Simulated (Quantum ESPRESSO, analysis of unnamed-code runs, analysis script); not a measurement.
Entries from a set of simulations; values are calculated unless marked as measured.

**How much does a low cutoff cost In_Zn in ZnO (P6_3mc)? (Quantum ESPRESSO)**

The cell holds 72 atoms: 35 Zn, 36 O and 1 In. Cell: a = 9.709 Å, b = 9.709 Å, c = 10.443 Å, α = 90.0°, β = 90.0°, γ = 120.0°. It derives from ZnO (space group P6_3mc). Nearest the centre at fractional (0.444, 0.556, 0.500): In38 at 0.01 Å, O35 at 2.07 Å, O11 at 2.07 Å, O40 at 2.07 Å, O43 at 2.08 Å, O36 at 3.19 Å, Zn30 at 3.28 Å, Zn6 at 3.28 Å.

- method: Quantum ESPRESSO plane-wave DFT, PBEsol, GBRV 1.5 PBEsol potentials; relaxation of all atoms of a defect supercell (and 2 further levels or steps)
- program: Quantum ESPRESSO 7.5 and analysis script
- settings of one run: k points one point (1/4, 1/4, 1/4), cutoff 544.228 eV, 469 bands, valence Zn: 20.0, In: 13.0, O: 6.0 e, potential kinds Zn: us, In: us, O: us, pp set GBRV 1.5 PBEsol, ecut scale 0.9, cell from relaxed with Quantum ESPRESSO at this level in an earlier run
- cost: 4 runs, 1.9 h in all on 4 MPI ranks of Arm Neoverse V1, shared host (the runs of this entry)
- notes: The program’s warnings: SCF correction compared to forces is large and the system is metallic, specify occupations. Of the steps between neighbouring charges, (+1/0) (1.83 eV) lies outside the gap. Where such a step puts a carrier into a host band, it costs more at these k-points than at the band edge (no band-filling term is applied), and its value means little; where the carrier stays bound, the too small gap or a large relaxation puts the step outside. Limits: one k-point off the zone centre stands for the whole zone; the host was not tested for a distortion of lower energy; PBEsol makes the gap too small and tends to spread out bound carriers; spin–orbit coupling, which can matter with heavy atoms, is left out.
- difference in the gap: 0.061 eV
- largest difference in a level: 0.060 eV
- largest difference in a formation energy: 0.220 eV

The corrected levels differ by at most 0.060 eV, the gaps by 0.061 eV and the formation energies by 0.220 eV. The cutoff of 27 Ry gives no stable level inside the gap between charges 0 and +1 (the lowest state changes at (+1/0) 1.89 eV), in a gap of 0.78 eV.

[Hosts, paths, dates, database ids (printed as entryN), source tags and the programs' standing remarks are cut or masked in the printed files.]
